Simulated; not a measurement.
# The vacancy V_Sn in SnO2 (P4_2/mnm) at charge −4, part 2 of 2

Wanted: the geometry of V_Sn at charge −4 in SnO2 (P4_2/mnm), and the states that it brings. We take a cell of 72 host atoms with 1 Sn taken out.

Plane-wave PAW DFT, PBEsol; relaxation and single points of a defect supercell at fixed charge in a uniform background.

So far: Set-up; Relaxing the atoms, PBEsol.

## (3) Single point

Level of this step: plane-wave PAW DFT, PBEsol; single point of a charged defect supercell on the structure relaxed with PBEsol; PAW set soft_1.

The relaxed structure is kept and the sampling changed to a 2×2×2 shifted mesh. This run also reports how far each state near the gap is spread.

The sampling is now a 2×2×2 shifted mesh.

Input file qm4.point/input.yaml:

```yaml
crystal:
  checkpoint: "../qm4.relax.run"
  host: checkpoint
total_charge: -4
basis:
  ecutwfc: 420
  xc_grid: 2
hamiltonian:
  xc: pbesol
  pseudopotentials: { kind: paw, paw: { folder: soft_1 }, xc_functional: pbe }
kpoints:
  mp_grid: { grid: [2, 2, 2], shift: [0.5, 0.5, 0.5] }
scf:
  occupations: { method: fermi_dirac, width: 0.01 }
  max_iter: 80
output:
  forces: true
  eigenvalues: true
  charged_corrections:
    epsilon: [4.6, 4.6, 4.91]
    static_epsilon: [13.48, 13.48, 10.41]
    defect_position: [0.5, 0.5, 0.666667]
  eigenstates: { localisation: true }
  populations: true
checkpoint:
  read: "../qm4.relax.run"
  write: "../qm4.point.run"
  compress: false
  write_wavefunctions: false
  write_every: 100000
```

Run with:

```bash
$ dft run input.yaml --threads 4 --pin off --max-ram 15073MiB --backend cpu --events-out ev --progress --plain --runs-dir out
```

Numbers of over 12 decimals in the logs are rounded to 6 here.

Log:

```text
[...]
Warning: at least one further symmetry operation maps every atom of the structure, as the run holds it, onto an atom to within 2.53e-5 (fractional), and is not used: no operation is sought that the atoms, as the run holds them, miss by more than 2.00e-5, [...]
crystal.checkpoint: the structure is that of <dir>, a `relax` run, at its step 5: its result, under pbesol at a charge of -4 e; 71 atoms read, 0 with a starting moment; crystal.structure_sha256 for this input is
[...]
Crystal: 71 atoms, lattice volume = 876.309 Å³
Basis set: ecut = 420 eV, 17113 PW (Γ), exchange–correlation on 128×128×144 points (8 copies of the dense FFT grid, shifted against one another)
Bands: 378, of which v1, the nominal top of the filled ones, is band 307 counted from 1 (306 counted from 0)
Symmetry: 1 space group operations
[...]
k-points: 4 of 8 (time reversal used)
[...]
Stability of the state it starts from, as read at its close in the unpolarized treatment: not read negative (Ritz values of 1 − χ₀K, real part plus size of imaginary part, from 1.1 to 1.7, by its mixing steps under no symmetry)
[...]
iter 1 solved again at ethr=1.43e-7 eV; its pass at ethr=3.10e-3 eV (dr2=8.77e-4 eV) is discarded
[...]
SCF iter   6: F=-163721.239069 eV  HF=-163721.239069 eV  |F-HF|=4.71e-9  |Δ(HF+E_count)|=   4.58e-8  Δρ=1.50e-6  dr2=1.57e-8  ethr=1.63e-11  ⟨swp⟩=4.0  Hψ=5295  notcnv=0
SCF 1 converged in 6 iterations: F = -163721.239069 eV  dr2 = 1.57e-8
[...]
SCF converged after 6 iterations
Free energy (F): -163721.239069 eV
[...]
Internal energy: -163721.239069 eV  (E = F + TS)
E sigma→0 (E₀):  -163721.239069 eV
Fermi energy:    9.927465 eV
[...]
--- Forces (eV/Å), atoms counted from 1 ---
  atom   1  Sn     0.00154219     0.00107681     0.00387793
  atom   2  Sn    -0.00122068    -0.00116761     0.00387240
  [... 4 atoms left out ...]
  atom   7  Sn     0.00244263     0.00185202     0.00693592
  [... 5 atoms left out ...]
  atom  13  Sn    -0.00230424    -0.00268674    -0.00520463
  [... 4 atoms left out ...]
  atom  18  O     -0.00372890    -0.00277223    -0.01096002
  [... 9 atoms left out ...]
  atom  28  O     -0.00631449     0.00183549    -0.00046173
  [... 5 atoms left out ...]
  atom  34  O     -0.00105859     0.00710750     0.00029254
  [... 12 atoms left out ...]
  atom  47  O      0.00113898    -0.00743173    -0.00019178
  [... 5 atoms left out ...]
  atom  53  O      0.00656475    -0.00190692    -0.00006048
  [... 2 atoms left out ...]
  atom  56  Sn     0.00481795     0.00489055    -0.00525311
  [... 5 atoms left out ...]
  atom  62  Sn    -0.00464796    -0.00455118     0.00510923
  [... 5 atoms left out ...]
  atom  68  O      0.00341487     0.00252271     0.01120123
  [... 3 atoms left out ...]
  max |Σ_I F_I| component: 1.79e-6 eV/Å
[...]
F Makov-Payne    = n/a  (the rows are of the electrons' constant alone; dft place-levels tells what screens the charge)
[...]
--- Band table (eV) ---
[...]
[... further k-points left out ...]
--- Löwdin populations: 71 sites ---
  site symbol       q [e]
     0     Sn     12.3247
     1     Sn     12.3328
  [... 4 atoms left out ...]
     6     Sn     12.3310
  [... 5 atoms left out ...]
    12     Sn     12.3308
  [... 4 atoms left out ...]
    17      O      6.7872
  [... 9 atoms left out ...]
    27      O      6.8318
  [... 5 atoms left out ...]
    33      O      6.8318
  [... 12 atoms left out ...]
    46      O      6.8318
  [... 5 atoms left out ...]
    52      O      6.8318
  [... 2 atoms left out ...]
    55     Sn     12.3281
  [... 5 atoms left out ...]
    61     Sn     12.3281
  [... 5 atoms left out ...]
    67      O      6.7872
  [... 3 atoms left out ...]
  spilling = 0.005231 (of n_electrons = 614.000000)
```

It took 97 s on 4 threads of Arm Neoverse V2, shared host; peak memory 5.6 GiB.

In the SCF lines HF is the Harris–Foulkes energy and dr2 the Hartree energy of the density residual, in eV; the loop may stop once dr2 is under the threshold and the program's other checks hold. Hψ counts applications of the Hamiltonian.

Under PBEsol at a 2×2×2 shifted mesh the largest force component on this structure is 0.01 eV/Å.

States next to the filling edge at the first k-point, on the run's own zero (eigenstates.tsv). The participation number counts the atoms that a state is spread over, of 71; bands count from 0.

```tsv
spin	band	energy (eV)	occupation	participation	largest share on	share
both	301	8.738	2.00	10.5	O18	0.13
both	302	8.826	2.00	11.2	O34	0.13
both	303	8.854	2.00	10.5	O28	0.13
both	304	8.881	2.00	6.2	O28	0.20
both	305	8.997	2.00	8.5	O34	0.16
both	306	9.025	2.00	9.0	O34	0.15
both	307	10.826	0.00	67.9	O18	0.02
both	308	12.174	0.00	48.0	Sn32	0.04
both	309	12.373	0.00	51.3	Sn14	0.04
both	310	12.450	0.00	59.8	Sn2	0.03
both	311	12.912	0.00	56.7	Sn19	0.03
```

Under PBEsol at the first k-point of a 2×2×2 shifted mesh, the highest filled state is spread over 9 of 71 atoms, and the lowest empty one, 1.80 eV above it, is spread over 68 of 71 atoms.

Löwdin populations of the atoms near the centre, and their excess over far atoms of the same element, which can also hold differences between inequivalent host sites (the log counts sites from 0):

```tsv
atom	distance from the centre (Å)	electrons	excess
O18	2.11	6.787	-0.032
O68	2.12	6.787	-0.032
O34	2.22	6.832	0.012
O53	2.22	6.832	0.012
O28	2.22	6.832	0.012
O47	2.23	6.832	0.012
Sn56	3.12	12.328	0.002
Sn62	3.13	12.328	0.002
```

## (4) Summary of results

- charge: −4
- total moment: none, the run has no spin polarisation
- energy gained in the first finished relaxation of this state as set up: 3.76 eV, from the randomly displaced start
- largest displacement from the ideal sites: 0.15 Å
- atoms nearest to the centre: O 2.11, O 2.12, O 2.22, O 2.22, O 2.22, O 2.23 Å
- highest filled state at the first k-point: spread over 9 of 71 atoms
- lowest empty state at the first k-point: 1.80 eV above it, spread over 68 of 71 atoms

At charge −4 the cell relaxes by 3.76 eV from its start (a figure that depends in part on that start) in its first finished relaxation; after the last one (PBEsol) atoms stand up to 0.15 Å from the ideal sites; at the first k-point the highest filled state is spread over 9 of 71 atoms and the lowest empty one lies 1.80 eV above it. The energy fell by 3.761 eV from the randomly displaced start; against the sites as typed, O53 ends farthest off, by 0.15 Å, once the mean shift is taken out. Limits: PBEsol makes the gap too small and tends to spread out bound carriers; spin–orbit coupling, which can matter with heavy atoms, is left out.

[Logs are printed without paths, hosts, clocks, repeated set-up lines and the standing remarks that a program may print on its own settings, such as how far it seeks lower states.]

[Hosts, paths, dates, database ids (printed as entryN), source tags and the programs' standing remarks are cut or masked in the printed files.]

[A defect's name tells the site on which it was built; relaxed atoms can leave that site.]

[For some hosts the program warned that the k-mesh of the response run may be too coarse for force constants and the static dielectric constant; such warnings are not shown here.]
